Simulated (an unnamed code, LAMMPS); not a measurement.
# Ga2O3 with crystalline order left by the classical run (65 atoms) in motion

Aim: follow Ga2O3 with crystalline order left by the classical run (65 atoms) for a short time with forces from DFT, then look at structure and electrons in the last frame.

Program: the unnamed code. Level of theory: Kohn-Sham DFT, PBE, PAW (set soft_2), plane waves. Results are calculated unless marked as measured.

## (1) Set-up

The cell holds 65 atoms: 26 Ga and 39 O. Its edges and angles: a = 8.720 Å, b = 8.720 Å, c = 8.720 Å, α = 90.0°, β = 90.0°, γ = 90.0°. 65 atoms (26 Fe, 39 O) placed at random at 4.44 g/cm³, melted at 5000 K for 10 ps at fixed volume with the Morse and Coulomb pair potential with partial charges (Pedone, Malavasi, Menziani, Cormack and Segre, J. Phys. Chem. B 110, 11780 (2006)). Quenched from 5000 K to 300 K at 100 K/ps and fixed volume, held 10 ps at zero pressure, then minimised at fixed cell. Then Fe was replaced by Ga and the cell scaled by 1.003 (the potential has no terms for the new elements, so the cell is a start for a DFT relaxation).

Limits known from the start: The quench rate of 100 K/ps is many orders above laboratory rates, so the cell is likely richer in defects and strain than a real sample. The starting topology of bonds comes from the classical model. Only the Γ point is sampled, in a cell whose shortest periodic width is 9 Å.

## (2) Making the structure

A classical potential supplies the starting structure, since it reaches far longer times than DFT.

This step: classical MD, Morse and Coulomb pair potential with partial charges (Pedone, Malavasi, Menziani, Cormack and Segre, J. Phys. Chem. B 110, 11780 (2006)) (LAMMPS 22 Jul 2025 - Update 4).

Input file in.lmp:

```
# melt-quench of Fe26O39
units metal
atom_style charge
boundary p p p
region box block 0 9.1937 0 9.1937 0 9.1937
create_box 2 box
mass 1 55.8450   # Fe
mass 2 15.9990   # O
create_atoms 1 random 26 598947 NULL overlap 1.5 maxtry 2000
create_atoms 2 random 39 598954 NULL overlap 1.5 maxtry 2000
pair_style hybrid/overlay pedone 5.5 coul/long 8.0
pair_coeff * * coul/long
pair_coeff 1 2 pedone 0.418981 1.620376 2.382183 2   # Fe-O
pair_coeff 2 2 pedone 0.042395 1.379316 3.618701 22   # O-O
set type 1 charge 1.8
set type 2 charge -1.2
kspace_style pppm 1.0e-4
neigh_modify delay 0 every 1 check yes
thermo_style custom step time temp pe press density
thermo_modify norm yes
timestep 0.002
thermo 100
min_style cg
minimize 1e-4 1e-4 200 2000
reset_timestep 0
velocity all create 5000 598948 mom yes dist gaussian
fix lim all nve/limit 0.05
fix lan all langevin 5000 5000 0.2 598949 zero yes
thermo 500
run 1000 post no
unfix lim
unfix lan
thermo 833
fix md all nvt temp 5000 5000 0.2
run 5000 post no
unfix md
thermo 2350
fix md all nvt temp 5000 300 0.2
run 23500 post no
unfix md
thermo 1666
fix md all npt temp 300 300 0.2 iso 0 0 2
run 5000 post no
unfix md
thermo 100
min_style cg
minimize 0 1e-3 2000 20000
write_dump all custom glass.dump id type xs ys zs modify sort id
```

Command:

```sh
$ lmp -in in.lmp -log none -nocite
```

Numbers of over 12 decimals in the logs are rounded to 6 here.

The log of the run:

```text
LAMMPS (22 Jul 2025 - Update 4)
Created orthogonal box = (0 0 0) to (9.1937 9.1937 9.1937)
Created 26 atoms
Created 39 atoms
PPPM initialization ...
  G vector (1/distance) = 0.38132518
  grid = 10 10 10
  estimated relative force accuracy = 5.675799e-05
   Step          Time           Temp          PotEng         Press         Density
         0   0              0             -4.9782227      467714.44      4.4359944
        71   0.142          0             -13.083231     -114649.38      4.4359944
Minimization stats:
  Stopping criterion = energy tolerance
  Energy initial, next-to-last, final =
     -4.97822274870178  -13.0821150732647  -13.0832312332467
  Force two-norm initial, final = 173.35505 1.7146397
  Iterations, force evaluations = 71 90
   Step          Time           Temp          PotEng         Press         Density
[... 12 lines left out ...]
[... 1 line left out ...]
   Step          Time           Temp          PotEng         Press         Density
[... 12 lines left out ...]
   Step          Time           Temp          PotEng         Press         Density
[... 3 lines left out ...]
     33320   66.64          279.96919     -13.351795     -2924.2973      5.2032589
     34500   69             385.23684     -13.362154      9993.0464      5.2452207
   Step          Time           Temp          PotEng         Press         Density
     34500   69             385.23684     -13.36212       9993.0001      5.2452207
     34511   69.022         385.23684     -13.403745      402.87972      5.2452207
Minimization stats:
  Stopping criterion = linesearch alpha is zero
  Energy initial, next-to-last, final =
     -13.3621201265059  -13.4037452550164  -13.4037452550164
  Force two-norm initial, final = 9.8676366 0.41499538
  Iterations, force evaluations = 11 57
```

## (3) Single point at the start

The forces at the start show how far the geometry lies from a minimum of this functional.

Input file input.yaml:

```yaml
crystal:
  lattice:
    - [8.72035, 0.0, 0.0]
    - [0.0, 8.72035, 0.0]
    - [0.0, 0.0, 8.72035]
  atoms:
    - { symbol: Ga, position: [0.86176, 0.99023, 0.86217] }
    - { symbol: Ga, position: [0.36544, 0.13055, 0.52114] }
    - { symbol: Ga, position: [0.86279, 0.62663, 0.00139] }
    - { symbol: Ga, position: [0.59289, 0.45471, 0.11355] }
    - { symbol: Ga, position: [0.8143, 0.67491, 0.66318] }
    - { symbol: Ga, position: [0.76782, 0.00886, 0.46916] }
    - { symbol: Ga, position: [0.08774, 0.93645, 0.60233] }
    - { symbol: Ga, position: [0.16816, 0.80656, 0.91854] }
    - { symbol: Ga, position: [0.46215, 0.40657, 0.67918] }
    - { symbol: Ga, position: [0.1644, 0.2171, 0.77449] }
    - { symbol: Ga, position: [0.9762, 0.89101, 0.19425] }
    - { symbol: Ga, position: [0.30154, 0.48746, 0.9476] }
    - { symbol: Ga, position: [0.42267, 0.56353, 0.39725] }
    - { symbol: Ga, position: [0.10584, 0.54664, 0.60474] }
    - { symbol: Ga, position: [0.4985, 0.83474, 0.57651] }
    - { symbol: Ga, position: [0.53725, 0.79571, 0.92816] }
    - { symbol: Ga, position: [0.46236, 0.1133, 0.91201] }
    - { symbol: Ga, position: [0.02003, 0.31486, 0.05382] }
    - { symbol: Ga, position: [0.72841, 0.14484, 0.15976] }
    - { symbol: Ga, position: [0.75695, 0.3198, 0.8294] }
    - { symbol: Ga, position: [0.69678, 0.72734, 0.28788] }
    - { symbol: Ga, position: [0.04815, 0.17024, 0.357] }
    - { symbol: Ga, position: [0.35245, 0.91176, 0.25817] }
    - { symbol: Ga, position: [0.75667, 0.38244, 0.45498] }
    - { symbol: Ga, position: [0.12098, 0.59223, 0.23872] }
    - { symbol: Ga, position: [0.32944, 0.28891, 0.22599] }
    - { symbol: O, position: [0.26193, 0.10291, 0.29731] }
    - { symbol: O, position: [0.81688, 0.52655, 0.81875] }
    - { symbol: O, position: [0.23058, 0.44589, 0.73874] }
    - { symbol: O, position: [0.96757, 0.25766, 0.84902] }
    - { symbol: O, position: [0.50294, 0.61011, 0.61188] }
    - { symbol: O, position: [0.10019, 0.36376, 0.26016] }
    - { symbol: O, position: [0.80355, 0.37895, 0.08327] }
    - { symbol: O, position: [0.28982, 0.91214, 0.52756] }
    - { symbol: O, position: [0.646, 0.66336, 0.07043] }
    - { symbol: O, position: [0.63693, 0.50562, 0.33238] }
    - { symbol: O, position: [0.04298, 0.73678, 0.6988] }
    - { symbol: O, position: [0.14841, 0.99992, 0.8212] }
    - { symbol: O, position: [0.1305, 0.18756, 0.5581] }
    - { symbol: O, position: [0.34531, 0.69047, 0.90225] }
    - { symbol: O, position: [0.47773, 0.93448, 0.76567] }
    - { symbol: O, position: [0.69641, 0.12383, 0.93201] }
    - { symbol: O, position: [0.91012, 0.66623, 0.23197] }
    - { symbol: O, position: [0.39202, 0.34817, 0.45075] }
    - { symbol: O, position: [0.55379, 0.04202, 0.46137] }
    - { symbol: O, position: [0.36348, 0.50465, 0.17058] }
    - { symbol: O, position: [0.21138, 0.60909, 0.43279] }
    - { symbol: O, position: [0.91154, 0.50439, 0.5301] }
    - { symbol: O, position: [0.97389, 0.1083, 0.1242] }
    - { symbol: O, position: [0.18421, 0.80305, 0.16482] }
    - { symbol: O, position: [0.72728, 0.80577, 0.81547] }
    - { symbol: O, position: [0.08346, 0.53876, 0.01093] }
    - { symbol: O, position: [0.95447, 0.83153, 0.98454] }
    - { symbol: O, position: [0.52247, 0.40984, 0.904] }
    - { symbol: O, position: [0.7472, 0.93498, 0.21983] }
    - { symbol: O, position: [0.48064, 0.7635, 0.33695] }
    - { symbol: O, position: [0.73292, 0.78784, 0.50084] }
    - { symbol: O, position: [0.25198, 0.26613, 0.00173] }
    - { symbol: O, position: [0.82323, 0.20392, 0.36513] }
    - { symbol: O, position: [0.8754, 0.02721, 0.65531] }
    - { symbol: O, position: [0.38493, 0.2039, 0.72858] }
    - { symbol: O, position: [0.53526, 0.24453, 0.16955] }
    - { symbol: O, position: [0.66302, 0.3185, 0.63436] }
    - { symbol: O, position: [0.44612, 0.95629, 0.06374] }
    - { symbol: O, position: [0.99778, 0.94792, 0.39875] }
kpoints:
  mp_grid: { grid: [1, 1, 1] }
hamiltonian:
  xc: pbe
scf:
  occupations: { method: fermi_dirac, width: 0.078 }
output:
  forces: true
  stress: true
```

Command:

```sh
$ dft run input.yaml --threads 4 --pin off --max-ram 8192MiB --backend cpu --events-out ev --progress --plain --runs-dir out
```

The log of the run:

```text
Engine: dft, aarch64-unknown-linux-gnu
Pseudopotentials: kind: paw
Pseudopotential: Ga, paw, valence charge 13, recommended cutoff 420 eV (normal), Ga.paw
Pseudopotential: O, paw, valence charge 6, recommended cutoff 420 eV (normal), O.paw
[... 5 lines on functional and potentials left out ...]
Crystal: 65 atoms, lattice volume = 663.135 Å³
Basis set: ecut = 420 eV, 13037 PW (Γ), exchange–correlation on 120×120×120 points (8 copies of the dense FFT grid, shifted against one another)
Bands: 351, of which v1, the nominal top of the filled ones, is band 286 counted from 1 (285 counted from 0)
Symmetry: 1 space group operations
Space group: P1 (ITA 1), of the structure as read, at distance tolerance 8.7e-5 Å
k-points: 1
[... 5 lines on functional and potentials left out ...]
Initial density: superposition of atomic densities (neutral atoms: chi_scale 0, normalization atom), corrected by the library's trained network
Initial wavefunctions: pseudopotential atomic-orbital guess
Functional: x = pbe(κ = 0.804, μ = 0.219515), c = pbe(β = 0.066725)
SCF iter   1: F=—  HF=-120499.529410 eV  |F-HF|=—  |Δ(HF+E_count)|=         —  Δρ=3.00e-3  dr2=7.30e-2  ethr=1.77e-3  ⟨swp⟩=5.0  Hψ=1182  notcnv=0  defer=56
preconditioner: auto → Resta (q_TF=auto, 2.662 Å⁻¹)  ε∞=4.8  [insulator: Δε(μ)=1.258 eV  Ē_g=17.680 eV  σ=0.078 eV  W_gap=1.00  n_scr=202 (ndim 8)  ℏωp=34.5 eV  f_vac=0.035  D(μ)=0.02/eV (n_scr^D=0)  ε∞_Penn≈4.8]
SCF iter   2: F=—  HF=-120499.517180 eV  |F-HF|=—  |Δ(HF+E_count)|=   1.22e-2  Δρ=1.55e-3  dr2=1.22e-2  ethr=1.28e-5  ⟨swp⟩=2.0  Hψ=689  notcnv=0  defer=59
SCF iter   3: F=—  HF=-120499.517037 eV  |F-HF|=—  |Δ(HF+E_count)|=   1.43e-4  Δρ=6.42e-4  dr2=4.00e-3  ethr=2.13e-6  ⟨swp⟩=2.0  Hψ=542  notcnv=0  defer=40
automatic band count: iteration 3 solves 332 bands in place of 351: the levels show a gap, and the empty bands left out lie too high to hold charge; the band table lists the bands solved (type scf.n_extra_bands for more)
SCF iter   4: F=—  HF=-120499.516749 eV  |F-HF|=—  |Δ(HF+E_count)|=   2.88e-4  Δρ=1.98e-4  dr2=2.19e-4  ethr=6.99e-7  ⟨swp⟩=2.0  Hψ=542  notcnv=0  defer=40
SCF iter   5: F=—  HF=-120499.516771 eV  |F-HF|=—  |Δ(HF+E_count)|=   2.19e-5  Δρ=9.84e-5  dr2=5.61e-5  ethr=3.83e-8  ⟨swp⟩=2.0  Hψ=577  notcnv=0  defer=40
SCF iter   6: F=—  HF=-120499.516276 eV  |F-HF|=—  |Δ(HF+E_count)|=   4.95e-4  Δρ=2.63e-5  dr2=4.02e-6  ethr=9.80e-9  ⟨swp⟩=2.0  Hψ=577  notcnv=0  defer=40
SCF iter   7: F=—  HF=-120499.516278 eV  |F-HF|=—  |Δ(HF+E_count)|=   1.92e-6  Δρ=1.63e-5  dr2=1.60e-6  ethr=7.03e-10  ⟨swp⟩=2.0  Hψ=575  notcnv=0  defer=40
SCF iter   8: F=—  HF=-120499.516278 eV  |F-HF|=—  |Δ(HF+E_count)|=   2.17e-7  Δρ=3.92e-6  dr2=1.07e-7  ethr=2.80e-10  ⟨swp⟩=2.0  Hψ=569  notcnv=0  defer=40
SCF iter   9: F=-120499.516278 eV  HF=-120499.516278 eV  |F-HF|=2.82e-8  |Δ(HF+E_count)|=   9.39e-8  Δρ=2.85e-6  dr2=4.25e-8  ethr=1.75e-11  ⟨swp⟩=4.0  Hψ=1150  notcnv=0
SCF 1 converged in 9 iterations: F = -120499.516278 eV  dr2 = 4.25e-8
  greatest PAW one-centre occupation: 0.998 electrons in one spin orbital (limit 2), on the Ga atom at site 10 (counted from 0), in its partial waves of l = 2
SCF converged after 9 iterations
Free energy (F): -120499.516278 eV
Harris-Foulkes:  -120499.516278 eV  (|F-HF|=2.82e-8)
Internal energy: -120499.513810 eV  (E = F + TS)
E sigma→0 (E₀):  -120499.515044 eV
Entropy (-TS):   -0.002468 eV (-0.038 meV/atom)
Fermi energy:    10.190175 eV
--- Per-component energies (eV) ---
  E_band       = -411.974917
  E_kinetic    = 9886.661074
  E_local      = -58751.939572  (includes V_loc(G=0)·N_el)
  E_nonlocal   = 13149.369720
  E_hartree    = 26488.384203
  E_xc         = -4629.569548
  E_vxc        = -5136.095862  (∫ρ·V_xc dr)
  E_paw        = -58144.254387  (= ΣΔE_a)
  E_vpaw       = -12536.843403  (= ΣTr[D̂ρ^β])
  E_aug_tail   = 0.093276  (compensation charges beyond the density's cutoff)
  E_ewald      = -48498.258575
  E_smearing   = -0.002468  (= −TS)
  E_closure    = -0.000000  (closes the sum)
  Σ components = -120499.516278   (vs F -120499.516278, Δ=0.00e0)
--- Forces (eV/Å), atoms counted from 1 ---
  atom   1  Ga    -0.76366218    -0.59479224    -0.79928814
  atom   2  Ga    -0.35783488    -0.20036081    -0.52336194
  atom   3  Ga    -0.05168012    -0.31230178     0.08671071
  atom   4  Ga     0.04624634    -0.81402775    -0.20676653
  atom   5  Ga     0.25629115    -0.05991617     0.55828515
  atom   6  Ga    -0.02276152    -0.20868340     0.34458072
  atom   7  Ga    -0.03451432     0.13735250     0.39293404
  atom   8  Ga     0.09427530     0.45441911    -0.04233799
  atom   9  Ga     0.35638904     0.51564528    -0.22523103
  atom  10  Ga    -0.24641700     0.22572477    -0.10033773
  atom  11  Ga    -0.25218661     0.12456019     0.09630012
  atom  12  Ga    -0.23261347    -0.44646125     0.41426953
  atom  13  Ga    -0.14602654    -0.69546128     0.80986331
  atom  14  Ga    -0.05634210     0.55338293    -0.28941006
[...]
atom  64  O      0.29700444    -0.06557924    -0.35553801
  atom  65  O     -0.31162057     0.81348598     0.46418532
  max |Σ_I F_I| component: 1.79e-5 eV/Å
--- Stress (GPa, compression-positive) ---
        4.482671       2.447526      -2.626425
        2.447526       6.907504       0.759394
       -2.626425       0.759394       6.401602
  P = ⅓ Tr σ = 5.9306 GPa (59.306 kbar)
```

Wall time 5.5 s (4 threads of Arm Neoverse V2, shared host); peak memory 0.95 GiB; 20 s of CPU time.

In the SCF lines HF is the Harris–Foulkes energy and dr2 the Hartree energy of the density residual, in eV; the loop may stop once dr2 is under the threshold and the program's other checks hold. Hψ counts applications of the Hamiltonian.

Read from the output:

| Property | Result |
| --- | --- |
| free energy | -120499.5163 eV |
| free energy per atom | -1853.8387 eV/atom |
| SCF cycles | 9 |
| pressure | 5.931 GPa |
| r.m.s. force component | 0.3547 eV/Å |
| longest force | 1.255 eV/Å |
| Fermi energy | 10.19 eV |

The r.m.s. force component of 0.35 eV/Å and the pressure of 5.9 GPa set the starting point.

Neighbours are counted within 2.48 Å (O-Ga).

Length of the force by element and coordination:

```csv
element,coordination,atoms,mean length of the force (eV/Å),spread,least,most
Ga,all,26,0.611,0.264,0.177,1.26
Ga,4,3,0.890,0.267,0.627,1.26
Ga,5,5,0.719,0.158,0.466,0.903
Ga,6,18,0.534,0.245,0.177,1.08
O,all,39,0.540,0.204,0.092,0.987
O,3,14,0.589,0.196,0.314,0.976
O,4,22,0.519,0.215,0.092,0.987
O,5,3,0.476,0.0018,0.473,0.477
```

(Continued in part 2 of 3.)

[Logs are printed without paths, hosts, clocks, repeated set-up lines and the standing remarks that a program may print on its own settings, such as how far it seeks lower states.]

[Hosts, paths, dates, database ids (printed as entryN), source tags and the programs' standing remarks are cut or masked in the printed files.]
